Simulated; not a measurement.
# The self-interstitial O_i (6-fold void) in ZrO2 (P2_1/c) at charge −2, part 2 of 2

How does the lattice of ZrO2 (P2_1/c) respond to O_i (6-fold void) at charge −2, and which states lie at the filling edge? The model is a cell of 96 host atoms with 1 O put in.

Plane-wave PAW DFT, r2SCAN and PBEsol; relaxation and single points of a defect supercell at fixed charge in a uniform background.

So far: The structure; Relaxation, r2SCAN.

### 2. Relaxation, r2SCAN (continued)

Level of this step: plane-wave PAW DFT, r2SCAN; relaxation of all atoms of a defect supercell at fixed charge in a uniform background; PAW set soft_1.

The steps of the relaxation:

```
step  energy less that of the first step (eV)  largest force component (eV/Å)
   1                                   0.0000                          3.2871
   2                                  -3.6827                          1.1873
   3                                  -4.4581                          0.9797
   4                                  -4.9171                          0.4757
   5                                  -5.1279                          0.3830
   6                                  -5.1779                          0.2002
   7                                  -5.2014                          0.3919
   8                                  -5.2197                          0.1417
   9                                  -5.2232                          0.2058
  10                                  -5.2323                          0.0397
  11                                  -5.2332                          0.0154
```

The atoms that moved most (Å, from the sites as typed, ahead of the random displacement, the mean shift of all atoms taken out):

```
atom      dx      dy      dz  length
 O97   0.289  -0.624  -0.011   0.688
 O36   0.235  -0.426  -0.470   0.677
 O35  -0.164  -0.309   0.264   0.439
 O47   0.077   0.100  -0.248   0.278
Zr52  -0.183  -0.100   0.034   0.211
 O53  -0.019   0.150   0.111   0.188
Zr26   0.068   0.091   0.043   0.121
 O54   0.034   0.091  -0.051   0.110
```

The largest force component ends at 0.0154 eV/Å, within the tolerance of 0.02 eV/Å. The energy fell by 5.23 eV, counted from the randomly displaced start.

Neighbours of O97 at the end:

```
atom  distance (Å)
 O35         2.076
Zr25         2.110
Zr26         2.219
 O36         2.326
Zr52         2.327
 O54         2.532
 O53         2.587
 O32         2.653
  O9         2.704
```

### 3. Single point on the relaxed structure

The relaxed structure is kept and the sampling changed to a 2×2×2 shifted mesh. This run also reports how far each state near the gap is spread, and the spin density at the nuclei.

The sampling is now a 2×2×2 shifted mesh.

File qm2_M2.point/input.yaml:

```yaml
crystal:
  checkpoint: "../qm2_M2.relax.run"
  host: checkpoint
total_charge: -2
basis:
  ecutwfc: 500
  xc_grid: 2
hamiltonian:
  xc: r2scan
  pseudopotentials: { kind: paw, paw: { folder: soft_1 } }
kpoints:
  mp_grid: { grid: [2, 2, 2], shift: [0.5, 0.5, 0.5] }
magnetization:
  spin_polarized: true
  initial_magnetization: 2
  spin_locking: { lock_magnetization: hard }
scf:
  occupations: { method: fermi_dirac, width: 0.01 }
  max_iter: 80
output:
  forces: true
  eigenvalues: true
  charged_corrections:
    epsilon: [[5.41, 0.0, 0.17], [0.0, 5.46, 0.0], [0.17, 0.0, 5.06]]
    static_epsilon: [[24.57, 0.0, 1.56], [0.0, 22.75, 0.0], [1.56, 0.0, 17.9]]
    defect_position: [0.435378, 0.017799, 0.233722]
  eigenstates: { localisation: true }
  populations: true
  efg: {}
checkpoint:
  read: "../qm2_M2.relax.run"
  write: "../qm2_M2.point.run"
  compress: false
  write_wavefunctions: false
  write_every: 100000
```

Run with:

```console
$ dft run input.yaml --threads 6 --pin off --max-ram 37683MiB --backend cuda --events-out ev --progress --plain --runs-dir out
```

Numbers of over 12 decimals in the logs are rounded to 6 here.

The log of the run:

```text
[...]
crystal.checkpoint: the structure is that of <dir>, a `relax` run, at its step 11: its result, under r2scan at a charge of -2 e; 97 atoms read, 0 with a starting moment; crystal.structure_sha256 for this input is
Zr: output.efg is read without spin–orbit coupling, which moves field gradients at and beside such atoms by some per cent and up to a factor of two; PAW files take it under magnetization.noncollinear and magnetization.spin_orbit
[...]
concurrent solve slots: 4 of 6 are kept, ahead of what memory takes: no pass of the eigensolver takes more rounds on 4
[...]
GPU FFT provider: cuFFT
GPU libraries: cuBLAS 13.8.2, cuFFT 12.4.0, cuSOLVER 12.3.4
Crystal: 97 atoms, lattice volume = 1132.759 Å³
Basis set: ecut = 500 eV, 28759 PW (Γ), exchange–correlation on 160×160×160 points (8 copies of the dense FFT grid, shifted against one another)
Bands: 486, of which v1, the nominal top of the filled ones, is band 388 counted from 1 (387 counted from 0)
Symmetry: 1 space group operations
[...]
k-points: 4 of 8 (time reversal used)
[...]
Stability of the state it starts from, as read at its close in the collinear treatment: not read, because the mixer in use, unlike msr1, does not test its closes by its own steps (another_mixer); its run was given moments
Starting moments: Σ|m| = 2 μB on 97 of 97 sites; this step starts from the density that it was given
[...]
GPU buffer pool allocated for 512000 grid points (all kernels)
[...]
SCF iter  10: F=-171362.387929 eV  HF=-171362.387929 eV  |F-HF|=7.28e-9  |Δ(HF+E_count)|=   3.06e-8  Δρ=9.16e-7 (↑8.60e-7 ↓9.16e-7)  dr2=2.44e-8  dr2_τ=3.78e-10  dr2_m=5.18e-10  M=2.000 μB ∫|m|=2.216 μB  ethr=1.29e-11  ⟨swp⟩=3.0  Hψ=10103  notcnv=0
SCF 1 converged in 10 iterations: F = -171362.387929 eV  dr2 = 2.44e-8
[...]
this state was not tested for a lower state beside it, because the mixer in use, unlike msr1, does not test its closes by its own steps (another_mixer; see scf.mixing.algorithm and scf.lower_state_search)
SCF converged after 10 iterations
Magnetization: 2.0000 μB (389.0000 up, 387.0000 down)
Absolute magnetization: 2.2240 μB (∫|ρ↑−ρ↓|, with the PAW one-centre terms)
[...]
Per-site moments (μB) at R_I (Å): [(0.013709, 0.845047), (0.00631088, 0.848786), (0.010083, 0.849798), [... 94 left out ...]
Free energy (F): -171362.387929 eV
[...]
Internal energy: -171362.387727 eV  (E = F + TS)
E sigma→0 (E₀):  -171362.387828 eV
Entropy (-TS):   -0.000202 eV (-0.002 meV/atom)
Fermi energy:    13.285164 (↑ 14.414801, ↓ 11.318198) eV
[...]
--- Forces (eV/Å), atoms counted from 1 ---
  atom   1  Zr    -0.02048684     0.04176635     0.00808926
  atom   2  Zr    -0.01821114    -0.00331508     0.00606558
  [... 6 atoms left out ...]
  atom   9  O      0.00082551     0.00879028    -0.00138169
  [... 15 atoms left out ...]
  atom  25  Zr    -0.00346122     0.00852784    -0.00822271
  atom  26  Zr    -0.00387594     0.00151352     0.03388194
  [... 5 atoms left out ...]
  atom  32  O     -0.00607808    -0.00893979    -0.00997204
  [... 2 atoms left out ...]
  atom  35  O      0.00379777    -0.02673697    -0.00310827
  atom  36  O     -0.00620534    -0.01985523    -0.00173716
  [... 15 atoms left out ...]
  atom  52  Zr    -0.00006052     0.00189567    -0.01016958
  atom  53  O     -0.01260191     0.00612194    -0.00246227
  atom  54  O      0.00981646     0.01104167     0.00076424
  [... 42 atoms left out ...]
  atom  97  O      0.02174351     0.00035468     0.00160102
  max |Σ_I F_I| component: 2.03e-3 eV/Å
--- PAW observables at the nuclei: V_zz in 10²¹ V/m², potentials from the cell's mean, atoms counted from 1 ---
  [... 16 lines on atoms farther from the defect left out ...]
  atom   9  O  V_zz =    +1.401640   η = 0.5585   by run symmetry: allowed
            electrostatic potential = -627.488865 V   contact ρ = 2155.051717 e/Å³   contact ρ_s (e/Å³): all electrons +0.037183, valence +0.048560
  [... 30 lines on atoms farther from the defect left out ...]
  atom  25  Zr V_zz =    -5.629269   η = 0.1842   by run symmetry: allowed
[...]
atom  26  Zr V_zz =    -3.520475   η = 0.5878   by run symmetry: allowed
[...]
atom  32  O  V_zz =    -0.895466   η = 0.3422   by run symmetry: allowed
[...]
atom  35  O  V_zz =    +6.674811   η = 0.3540   by run symmetry: allowed
[...]
atom  36  O  V_zz =    -3.596063   η = 0.3922   by run symmetry: allowed
[...]
atom  52  Zr V_zz =    +7.545585   η = 0.9552   by run symmetry: allowed
[...]
atom  53  O  V_zz =    -1.215880   η = 0.8358   by run symmetry: allowed
[...]
atom  54  O  V_zz =    +1.293820   η = 0.9211   by run symmetry: allowed
[...]
atom  97  O  V_zz =   +12.639739   η = 0.2956   by run symmetry: allowed
[...]
F Makov-Payne    = n/a  (the rows are of the electrons' constant alone; dft place-levels tells what screens the charge)
[...]
--- Band table (eV; the first three rows and the last of 8) ---
[...]
[... further k-points left out ...]
--- Löwdin populations: 97 sites ---
  site symbol       q [e]    m [muB]
     0     Zr     10.4764     0.0345
     1     Zr     10.4764     0.0146
  [... 6 atoms left out ...]
     8      O      6.7461     0.0063
  [... 15 atoms left out ...]
    24     Zr     10.4973    -0.0120
    25     Zr     10.4720    -0.0146
  [... 5 atoms left out ...]
    31      O      6.7590    -0.0002
  [... 2 atoms left out ...]
    34      O      6.5987     0.4019
    35      O      6.6830     0.0171
  [... 15 atoms left out ...]
    51     Zr     10.4585    -0.0026
    52      O      6.6913    -0.0007
    53      O      6.6996     0.0414
  [... 42 atoms left out ...]
    96      O      6.5406     0.5954
  spilling = 0.004197 (of n_electrons = 776.000000)
```

It took 31 s on 1 × NVIDIA H100 80GB HBM3 with 6 threads of AMD EPYC 7R13 (Zen 3), shared host; peak memory 4 GiB; 2.4 min of CPU time.

Reading the cycles: dr2 is the Hartree energy of the density residual (eV), the measure of convergence; HF is the Harris–Foulkes estimate of the energy, which meets the free energy F at convergence.

Under r2SCAN at a 2×2×2 shifted mesh the largest force component on this structure is 0.06 eV/Å.

From eigenstates.tsv, first k-point; energies on the run's zero. The participation number counts the atoms that a state is spread over, of 97; bands count from 0.

```
spin  band  energy (eV)  occupation  participation  largest share on  share
down   381        9.716        1.00           43.7               O48   0.05
down   382        9.783        1.00           50.4               O42   0.04
down   383        9.809        1.00           44.1               O97   0.06
down   384        9.948        1.00           20.9               O11   0.07
down   385        9.992        1.00           21.0               O60   0.07
down   386       10.420        1.00            5.6               O36   0.33
down   387       12.217        0.00            3.0               O97   0.48
down   388       14.425        0.00           60.2              Zr62   0.03
down   389       14.534        0.00           57.7              Zr76   0.04
down   390       14.589        0.00           57.2              Zr52   0.05
down   391       14.694        0.00           53.1              Zr52   0.05
  up   383        9.775        1.00           40.9               O42   0.05
  up   384        9.913        1.00           21.3               O66   0.07
  up   385        9.989        1.00           21.7               O60   0.07
  up   386       10.140        1.00            7.2               O97   0.25
  up   387       10.349        1.00            6.3               O36   0.31
  up   388       14.355        1.00           54.4              Zr40   0.04
  up   389       14.479        0.00           58.0              Zr76   0.04
  up   390       14.537        0.00           60.7              Zr52   0.04
  up   391       14.645        0.00           51.4              Zr52   0.05
  up   392       14.711        0.00           49.2              Zr86   0.05
  up   393       14.729        0.00           46.3              Zr15   0.05
```

Under r2SCAN at the first k-point of a 2×2×2 shifted mesh, the highest filled state is spin up, spread over 54 of 97 atoms, and the lowest empty one, 2.14 eV below it, is spin down, spread over 3 of 97 atoms.

Valence electrons by atom (Löwdin), nearest atoms first, with the excess over far atoms of the same element, which can also hold differences between inequivalent host sites (the log counts sites from 0):

```
atom  distance from the centre (Å)  electrons  excess
 O97                          0.69      6.541  -0.193
Zr25                          1.96     10.497   0.015
  O9                          2.10      6.746   0.013
 O54                          2.14      6.700  -0.034
 O53                          2.35      6.691  -0.042
Zr52                          2.51     10.458  -0.024
 O35                          2.57      6.599  -0.135
 O32                          2.66      6.759   0.025
```

The largest moments in the atoms' spheres: O97 0.53, O35 0.36, O54 0.04, Zr40 0.02, Zr62 0.02, Zr88 0.02 μB.

Isotropic hyperfine couplings from the contact spin densities (Fermi contact term with core polarisation, no dipolar part), the largest:

```
atom  isotope  distance from the centre (Å)  contact spin density (e/Å³)  A (MHz)
 O97      17O                          0.69                        0.772    -34.7
 O35      17O                          2.57                        0.634    -28.5
Zr25     91Zr                          1.96                       -0.281      8.7
Zr26     91Zr                          2.69                       -0.211      6.5
Zr75     91Zr                          3.85                       -0.196      6.1
 O54      17O                          2.14                        0.103     -4.6
Zr88     91Zr                          6.67                       -0.135      4.2
Zr40     91Zr                          7.46                       -0.131      4.0
Zr16     91Zr                          5.37                       -0.130      4.0
Zr62     91Zr                          6.29                       -0.120      3.7
```

### 4. Single point on the relaxed structure, PBEsol

PBEsol on the same structure is run to see how far the result rests on the functional, though not on the errors that semilocal functionals share; the sampling changes too, to one point at (¼, ¼, ¼), so differences hold both changes.

The sampling is now one point at (¼, ¼, ¼).

File qm2_M2.pbesol/input.yaml:

```yaml
crystal:
  checkpoint: "../qm2_M2.relax.run"
  host: checkpoint
total_charge: -2
basis:
  ecutwfc: 420
  xc_grid: 2
hamiltonian:
  xc: pbesol
  pseudopotentials: { kind: paw, paw: { folder: soft_1 }, xc_functional: pbe }
kpoints:
  mp_grid: { grid: [1, 1, 1], shift: [0.25, 0.25, 0.25] }
magnetization:
  spin_polarized: true
  initial_magnetization: 2
  spin_locking: { lock_magnetization: hard }
scf:
  occupations: { method: fermi_dirac, width: 0.01 }
  max_iter: 80
output:
  forces: true
  eigenvalues: true
  charged_corrections:
    epsilon: [[5.41, 0.0, 0.17], [0.0, 5.46, 0.0], [0.17, 0.0, 5.06]]
    static_epsilon: [[24.57, 0.0, 1.56], [0.0, 22.75, 0.0], [1.56, 0.0, 17.9]]
    defect_position: [0.435378, 0.017799, 0.233722]
checkpoint:
  write: "../qm2_M2.pbesol.run"
  compress: false
  write_wavefunctions: false
  write_every: 100000
```

The log of the run:

```text
[...]
GPU FFT provider: cuFFT
GPU libraries: cuBLAS 13.8.2, cuFFT 12.4.0, cuSOLVER 12.3.4
Crystal: 97 atoms, lattice volume = 1132.759 Å³
Basis set: ecut = 420 eV, 22157 PW (Γ), exchange–correlation on 144×144×144 points (8 copies of the dense FFT grid, shifted against one another)
Bands: 486, of which v1, the nominal top of the filled ones, is band 388 counted from 1 (387 counted from 0)
Symmetry: 1 space group operations
[...]
k-points: 1
[...]
Starting moments: Σ|m| = 2 μB on 2 of 97 sites
[...]
GPU buffer pool allocated for 373248 grid points (all kernels)
GPU transforms: local potential and band sums: pruned to the plane-wave sphere, on 72×72×72
[...]
Fermi energy:    12.898751 (↑ 14.073337, ↓ 11.194544) eV
[...]
--- Forces (eV/Å), atoms counted from 1 ---
  atom   1  Zr    -0.09551504    -0.06944719     0.01583389
  atom   2  Zr    -0.08186356     0.04588544    -0.00671910
  [... 6 atoms left out ...]
  atom   9  O     -0.03925255     0.02646919    -0.00756472
  [... 15 atoms left out ...]
  atom  25  Zr     0.00837067    -0.06889128    -0.09341028
  atom  26  Zr    -0.00113954     0.18705496     0.13189268
  [... 5 atoms left out ...]
  atom  32  O     -0.00590057    -0.01292101    -0.00519147
  [... 2 atoms left out ...]
  atom  35  O      0.04065444    -0.03992372    -0.02272281
  atom  36  O      0.00311401     0.06820135     0.00541829
  [... 15 atoms left out ...]
  atom  52  Zr    -0.06677758    -0.00417306     0.04449294
  atom  53  O      0.00198964    -0.00705149     0.00004334
  atom  54  O     -0.02044450     0.00838047     0.05424277
  [... 42 atoms left out ...]
  atom  97  O      0.01112911    -0.08882919    -0.07834752
  max |Σ_I F_I| component: 1.65e-5 eV/Å
[...]
--- Band table (eV) ---
[...]
[key lines of the parts left out:]
SCF converged after 12 iterations
Magnetization: 2.0000 μB (389.0000 up, 387.0000 down)
Free energy (F): -168716.502560 eV
```

Elapsed: 7 s, on 1 × NVIDIA H100 80GB HBM3 with 6 threads; peak memory 1.3 GiB; 9.3 s of CPU time.

Under PBEsol at one point at (¼, ¼, ¼) the largest force component on this structure is 0.19 eV/Å, so it isn't at rest in these settings.

The largest moments in the atoms' spheres: O97 0.48, O35 0.35, O54 0.05, O77 0.03, Zr40 0.02, Zr62 0.02 μB.

From the caveats of place-levels on the r2SCAN run of this state at a 2×2×2 shifted mesh, each cut to its opening words:

- charge −2 (2 μB): it parts from the run at its places by a charge that spreads by about 2.4 Å along one vector (1.8 Å or more is wide), by the spins about the atoms, where the [...]
- charge −2 (2 μB): its moments are held at its close (magnetization.spin_locking), by a field of 1.070 eV a Bohr magneton, and its energy and levels are of the state that this [...]
- charge −2 (2 μB): flagged: stability check not made

### 5. Results

| Property | Result |
| --- | --- |
| charge | −2 |
| total moment | 2.00 μB, locked in the input |
| energy over the lowest state of this charge, uncorrected | 3.23 eV |
| energy gained in the first finished relaxation of this state as set up | 5.23 eV, from the start as set up |
| largest displacement from the places given at the start (r2SCAN) | 0.69 Å |
| neighbours of O97 (r2SCAN) | O 2.08, Zr 2.11, Zr 2.22, O 2.33, Zr 2.33, O 2.53, O 2.59 Å |
| highest filled state at the first k-point | spin up, spread over 54 of 97 atoms |
| lowest empty state at the first k-point | 2.14 eV below it, spin down, spread over 3 of 97 atoms |
| largest moment in an atom's sphere | 0.53 μB on O97 |
| largest moment in an atom's sphere | 0.48 μB on O97 |

What this shows: At charge −2 the cell relaxes by 5.23 eV from its start (a figure that depends in part on that start) in its first finished relaxation; after the last one (r2SCAN) atoms stand up to 0.69 Å from the places given at the start; at the first k-point the highest filled state is spread over 54 of 97 atoms and the lowest empty one lies 2.14 eV below it. place-levels (r2SCAN) holds charge −2 at 0 μB (lowest) and 2 μB (3.17 eV over the lowest), and puts (−1/−2) at 1.24 eV (no change of the lowest state) above the valence top, with a gap of 4.16 eV. Another run of this charge, with another spin or start, lies 3.23 eV lower under r2SCAN at a 2×2×2 shifted mesh, so this is not the ground state. The energy fell by 5.233 eV from the randomly displaced start; against the sites as typed, O97 ends farthest off, by 0.69 Å, once the mean shift is taken out. O97 ends 0.69 Å from where it was put, so the defect's name tells the start alone. Keep in mind: r2SCAN makes the gap too small and tends to spread out bound carriers.

[Logs are printed without paths, hosts, clocks, repeated set-up lines and the standing remarks that a program may print on its own settings, such as how far it seeks lower states.]

[Hosts, paths, dates, database ids (printed as entryN), source tags and the programs' standing remarks are cut or masked in the printed files.]

[A defect's name tells the site on which it was built; relaxed atoms can leave that site.]

[For some hosts the program warned that the k-mesh of the response run may be too coarse for force constants and the static dielectric constant; such warnings are not shown here.]
